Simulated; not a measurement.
## AlN (Fm-3m): relaxing the cell for a phonon run

The structure is cubic, space group Fm-3m (No. 225). The conventional cell has a = 4.010 Å, b = 4.010 Å, c = 4.010 Å, α = 90.00°, β = 90.00°, γ = 90.00°. Al has 6 N at 2.01 Å nearest. N has 6 Al at 2.01 Å nearest. Farther neighbours and most contacts between anions are not listed.

```xyz
2
Lattice="0.0000 2.0051 2.0051 2.0051 0.0000 2.0051 2.0051 2.0051 0.0000" Properties=species:S:1:pos:R:3 pbc="T T T"
Al    2.0051    2.0051    2.0051
N     0.0000    0.0000    0.0000
```

| Quantity | Value |
| --- | --- |
| method | DFT LDA, scalar-relativistic, plane waves, PAW; PAW set soft_1 |
| program | unnamed code |
| settings of one run | cutoff 420 eV, 12×12×12 k-mesh, fixed occupations, PAW set soft 1 |
| cost | 4 runs, 2.9 s in all on 4 threads of Arm Neoverse V1, shared host (the runs of this entry) |
| notes | The PAW files were made for PBE and serve the other functionals too. |
| space group after relaxation (within 0.01 Å) | Fm-3m |
| lattice constant a | 4.010 Å |
| lattice constant b | 4.010 Å |
| lattice constant c | 4.010 Å |
| volume per atom | 8.06 Å³ |
| gap on the k-mesh | 4.71 eV |

The forces vanish by symmetry and the pressure is 0.006 GPa, within the tolerances set. The cell now holds 8.06 Å³/atom. The relaxation keeps the symmetry of its start, so it says nothing on stability against lower symmetry.

[Logs are printed without paths, hosts, clocks, repeated set-up lines and the standing remarks that a program may print on its own settings, such as how far it seeks lower states.]

[Hosts, paths, dates, database ids (printed as entryN), source tags and the programs' standing remarks are cut or masked in the printed files.]
